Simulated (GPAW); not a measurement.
# Dielectric function and optical constants of CsSnBr3, part 2 of 2

Aim: the dielectric function of CsSnBr3, and the optical constants that follow from it.

GPAW 26.7.0; DFT, PBE, plane-wave PAW (GPAW data sets), scalar-relativistic, RPA, optical limit.

So far. Step 2 (Ground state): There is a gap, 0.48 eV on this mesh (points off the mesh can give less), so no carriers' term is needed.

### 4. Dielectric function, RPA

Transitions between filled and empty bands, summed over the zone, give the optical response, so mesh, band count and broadening shape it.

The induced potential is part of this response.

This step: DFT, PBE, plane-wave PAW (GPAW data sets), scalar-relativistic, RPA, optical limit (GPAW 26.7.0).

df.py

```python
from gpaw.response.df import DielectricFunction

df = DielectricFunction('full.gpw', frequencies={'type': 'nonlinear', 'domega0': 0.03, 'omega2': 8},
                        ecut=50,
                        eta=0.1,
                        nbands=85,
                        txt='df.txt')
for direction in ['x']:
    df.get_dielectric_function(xc='RPA', direction=direction, filename=f'df_{direction}.csv')
```

Launch:

```console
OMP_NUM_THREADS=1 python df.py
```

Numbers of over 12 decimals in the logs are rounded to 6 here.

Log:

```text
Using integrator: PointIntegrator
NonLinearFrequencyDescriptor(from 0.000 to 46.548 eV, 456 points)
Nonperiodic BCs:  [False False False]
Using integrator: PointIntegrator
NonLinearFrequencyDescriptor(from 0.000 to 46.548 eV, 456 points)
Nonperiodic BCs:  [False False False]

Calculating chi0 body with:
    Ground state adapter containing:
    Number of spins: 1
    Number of kpoints: 216
    Number of irreducible kpoints: 20
    Number of completely occupied states: 22
    Number of partially occupied states: 22

    Linear response parametrization:
    q_c: [0.0, 0.0, 0.0]
    Number of frequency points: 456
    Planewave cutoff: 50.0
    Number of bands: 85
    Number of planewaves: 171
    Broadening (eta): 0.1

Integrating chi0 body.

Symmetries of q_c:
    Direct symmetries (Uq -> q): 48
    Indirect symmetries (TUq -> q): 0
In total 48 allowed symmetries.

20 groups of equivalent kpoints. 90.740741% reduction.

Integral kind: spectral function

Calculating chi0 optical extensions with:
    Ground state adapter containing:
    Number of spins: 1
    Number of kpoints: 216
    Number of irreducible kpoints: 20
    Number of completely occupied states: 22
    Number of partially occupied states: 22

    Linear response parametrization:
    Number of frequency points: 456
    Planewave cutoff: 50.0
    Number of bands: 85
    Number of planewaves: 171
    Broadening (eta): 0.1
Integrating chi0 head and wings.

Symmetries of q_c:
    Direct symmetries (Uq -> q): 48
    Indirect symmetries (TUq -> q): 0
In total 48 allowed symmetries.

20 groups of equivalent kpoints. 90.740741% reduction.

Integral kind: spectral function wings
```

The job ended after 30 s (1 thread of Arm Neoverse V2, shared host; peak memory 0.91 GiB).

This step gave:

- electronic dielectric constant ε∞, mean over x, y and z (by symmetry where fewer were run): 11.90

Some rows of df_x.csv (energy; Re and Im without local fields; Re and Im with them):

```text
0.000000, 12.917679, -0.000000, 11.904163, -0.000000
0.555532, 4.032647, 8.572428, 3.422964, 8.363079
1.143969, 11.410590, 6.048116, 10.329584, 5.321085
1.768324, 9.452311, 8.880396, 8.868943, 7.603741
2.431988, 3.669725, 9.288563, 3.855767, 8.590672
3.138794, 2.742017, 4.742413, 2.373335, 4.358614
3.893091, 2.842711, 3.308799, 2.191717, 3.033029
4.699832, 1.429366, 3.634198, 0.976249, 3.404563
5.564682, 2.306153, 2.006248, 1.609730, 1.683858
6.494155, 2.094193, 2.399623, 1.252591, 1.786985
7.495775, 0.927938, 3.302267, 0.903179, 2.416080
8.578281, 1.036616, 2.106979, 0.777836, 1.555823
9.751884, 1.012673, 2.688577, 1.054497, 1.705553
11.028587, 0.649807, 1.738260, 0.516808, 1.088259
12.422601, 0.940583, 1.384602, 0.798870, 1.180659
13.950874, 0.103438, 2.521332, 0.745260, 1.103694
15.633783, -0.287150, 0.872508, 0.364641, 0.977959
17.496047, -0.089637, 0.579672, 0.487601, 0.850587
19.567954, 0.210879, 0.461888, 0.598731, 0.517403
```

The Im ε, E ∥ x has structure finer than the step of the table below, so its rows give means over 1 eV, whole bins alone (the curve runs from 0 to 19.9 eV). Peaks (eV: height): 0.5: 11.7, 1.2: 8.61, 1.8: 9.52, 2.4: 8.59, 3.3: 5.14, 4.5: 3.42.

Sum at mesh points, not converged in k; values under the direct gap are tails of Lorentzian lines. The Im ε, E ∥ x by photon energy; means over each step:

| photon energy (eV) | Im ε, E ∥ x |
| --- | --- |
| 1 | 4.10 |
| 2 | 5.44 |
| 3 | 4.12 |
| 4 | 2.80 |
| 5 | 2.34 |
| 6 | 1.92 |
| 7 | 2.07 |
| 8 | 1.96 |
| 9 | 1.43 |
| 10 | 1.81 |
| 11 | 1.24 |
| 12 | 1.22 |
| 13 | 1.13 |
| 14 | 1.13 |
| 15 | 1.17 |
| 16 | 0.889 |
| 17 | 0.847 |
| 18 | 0.706 |
| 19 | 0.482 |

The reflectivity at normal incidence, E ∥ x has structure finer than the step of the table below, so its rows give means over 1 eV, whole bins alone (the curve runs from 0 to 19.9 eV). Peaks (eV: height): 0.5: 39.1, 1.2: 33.6, 1.9: 35.4, 2.5: 34.2, 3.3: 27.5, 4.7: 20.9, 7.5: 15.1.

Sum at mesh points, not converged in k. Table of reflectivity at normal incidence, E ∥ x by photon energy; means over each step:

| photon energy (eV) | reflectivity at normal incidence, E ∥ x (%) |
| --- | --- |
| 1 | 24.4 |
| 2 | 26.9 |
| 3 | 22.9 |
| 4 | 15.0 |
| 5 | 14.5 |
| 6 | 10.2 |
| 7 | 11.2 |
| 8 | 12.3 |
| 9 | 7.99 |
| 10 | 11.2 |
| 11 | 9.00 |
| 12 | 7.16 |
| 13 | 6.84 |
| 14 | 6.78 |
| 15 | 8.51 |
| 16 | 7.49 |
| 17 | 7.14 |
| 18 | 7.48 |
| 19 | 4.57 |

The loss function −Im 1/ε at q → 0, E ∥ x has structure finer than the step of the table below, so its rows give means over 0.5 eV, whole bins alone (the curve runs from 0 to 19.9 eV). Peaks (eV: height): 2.78: 0.340, 3.55: 0.386, 5.08: 0.497, 8.83: 0.540, 11.03: 0.750, 15.73: 0.943, 18.62: 1.17.

Sum at mesh points, not converged in k; values under the direct gap are tails of Lorentzian lines. The loss function −Im 1/ε at q → 0, E ∥ x by energy loss; means over each step:

energy loss (eV), loss function −Im 1/ε at q → 0, E ∥ x and a bar:
```
      0.5       0.07 #
      1.0       0.04 
      1.5       0.08 #
      2.0       0.13 ##
      2.5       0.15 ###
      3.0       0.19 ####
      3.5       0.29 #######
      4.0       0.22 #####
      4.5       0.25 ######
      5.0       0.42 ##########
      5.5       0.34 ########
      6.0       0.29 #######
      6.5       0.36 #########
      7.0       0.25 ######
      7.5       0.36 #########
      8.0       0.41 ##########
      8.5       0.50 #############
      9.0       0.47 ############
      9.5       0.39 ##########
     10.0       0.40 ##########
     10.5       0.56 ##############
     11.0       0.68 ##################
     11.5       0.57 ##############
     12.0       0.55 ##############
     12.5       0.60 ###############
     13.0       0.62 ################
     13.5       0.59 ###############
     14.0       0.61 ################
     14.5       0.62 ################
     15.0       0.65 #################
     15.5       0.83 #####################
     16.0       0.88 #######################
     16.5       0.79 ####################
     17.0       0.92 ########################
     17.5       0.91 ########################
     18.0       1.09 #############################
     18.5       1.14 ##############################
     19.0       0.98 ##########################
     19.5       0.81 #####################
```

The Im ε, E ∥ x has structure finer than the step of the table below, so its rows give means over 0.5 eV, whole bins alone (the curve runs from 0 to 19.9 eV). Peaks (eV: height): without local fields 0.49: 12.2, 1.25: 9.23, 1.84: 10.4, 2.43: 9.29, 3.22: 5.43, 4.24: 3.87, 7.15: 4.24; with local fields 0.49: 11.7, 1.25: 8.61, 1.84: 9.52, 2.43: 8.59, 3.26: 5.14, 4.52: 3.42.

Sum at mesh points, not converged in k; values under the direct gap are tails of Lorentzian lines. Table of Im ε, E ∥ x by photon energy; means over each step:

| photon energy (eV) | without local fields | with local fields |
| --- | --- | --- |
| 0.5 | 6.06 | 5.81 |
| 1.0 | 3.65 | 3.31 |
| 1.5 | 4.33 | 3.93 |
| 2.0 | 6.33 | 5.94 |
| 2.5 | 6.21 | 5.88 |
| 3.0 | 3.98 | 3.70 |
| 3.5 | 2.94 | 2.95 |
| 4.0 | 3.19 | 2.91 |
| 4.5 | 3.62 | 3.29 |
| 5.0 | 2.43 | 2.20 |
| 5.5 | 1.99 | 1.68 |
| 6.0 | 2.34 | 1.97 |
| 6.5 | 2.41 | 1.81 |
| 7.0 | 3.27 | 2.05 |
| 7.5 | 3.29 | 2.33 |
| 8.0 | 2.70 | 1.98 |
| 8.5 | 2.19 | 1.65 |
| 9.0 | 2.18 | 1.35 |
| 9.5 | 2.67 | 1.59 |
| 10.0 | 2.91 | 1.84 |
| 10.5 | 2.03 | 1.66 |
| 11.0 | 1.83 | 1.19 |
| 11.5 | 1.86 | 1.15 |
| 12.0 | 1.53 | 1.25 |
| 12.5 | 1.37 | 1.21 |
| 13.0 | 1.94 | 1.09 |
| 13.5 | 2.78 | 1.12 |
| 14.0 | 2.63 | 1.11 |
| 14.5 | 2.08 | 1.14 |
| 15.0 | 1.14 | 1.22 |
| 15.5 | 0.946 | 1.05 |
| 16.0 | 0.884 | 0.842 |
| 16.5 | 0.783 | 0.910 |
| 17.0 | 0.722 | 0.822 |
| 17.5 | 0.593 | 0.814 |
| 18.0 | 0.496 | 0.701 |
| 18.5 | 0.418 | 0.575 |
| 19.0 | 0.427 | 0.456 |
| 19.5 | 0.457 | 0.488 |

Optical constants at common wavelengths, from n + ik = √ε:

| wavelength (nm) | n | k | R (%) | 1/α |
| --- | --- | --- | --- | --- |
| 1550 | 2.46 | 0.327 | 18.6 | 377 nm |
| 1064 | 3.31 | 0.962 | 32.1 | 88 nm |
| 800 | 2.61 | 0.434 | 21.0 | 147 nm |
| 633 | 2.15 | 1.669 | 32.3 | 30 nm |
| 365 | 1.39 | 1.201 | 22.3 | 24 nm |
| 248 | 1.14 | 0.918 | 15.9 | 21 nm |
| 193 | 1.32 | 0.719 | 10.5 | 21 nm |

Below the direct gap, k and the depth come from the tails of the Lorentzian lines, not from transitions.

Rows near the edge hang on the gap, which this functional as a rule makes too small, and phonon-assisted absorption is left out.

### 5. Results

| Item | Value |
| --- | --- |
| electronic dielectric constant ε∞, mean over x, y and z (by symmetry where fewer were run) (RPA) | 11.9 |

What this shows: At this level (PBE, RPA) CsSnBr3 has ε∞ = 11.9 and n = 2.46 at 1550 nm. On the mesh the gap is 0.48 eV and the least direct gap 0.48 eV. Local fields change the static value along x from 12.92 to 11.90 (-8 %). Excitons and phonon-assisted transitions are missing; PBE gaps are as a rule too small, which pulls the onset down and ε∞ up. Spin-orbit coupling is left out although heavy atoms are present. The sum runs over mesh points 0.18 Å⁻¹ apart with no interpolation, so peaks are partly noise of the mesh; over so small a direct gap single mesh points weigh heavily, so ε∞, n and their changes from run to run can be far off.

[Machine, clock and banner lines and Python warnings are left out of the logs.]

[Logs are printed without paths, hosts, clocks, repeated set-up lines and the standing remarks that a program may print on its own settings, such as how far it seeks lower states.]

[Hosts, paths, dates, database ids (printed as entryN), source tags and the programs' standing remarks are cut or masked in the printed files.]
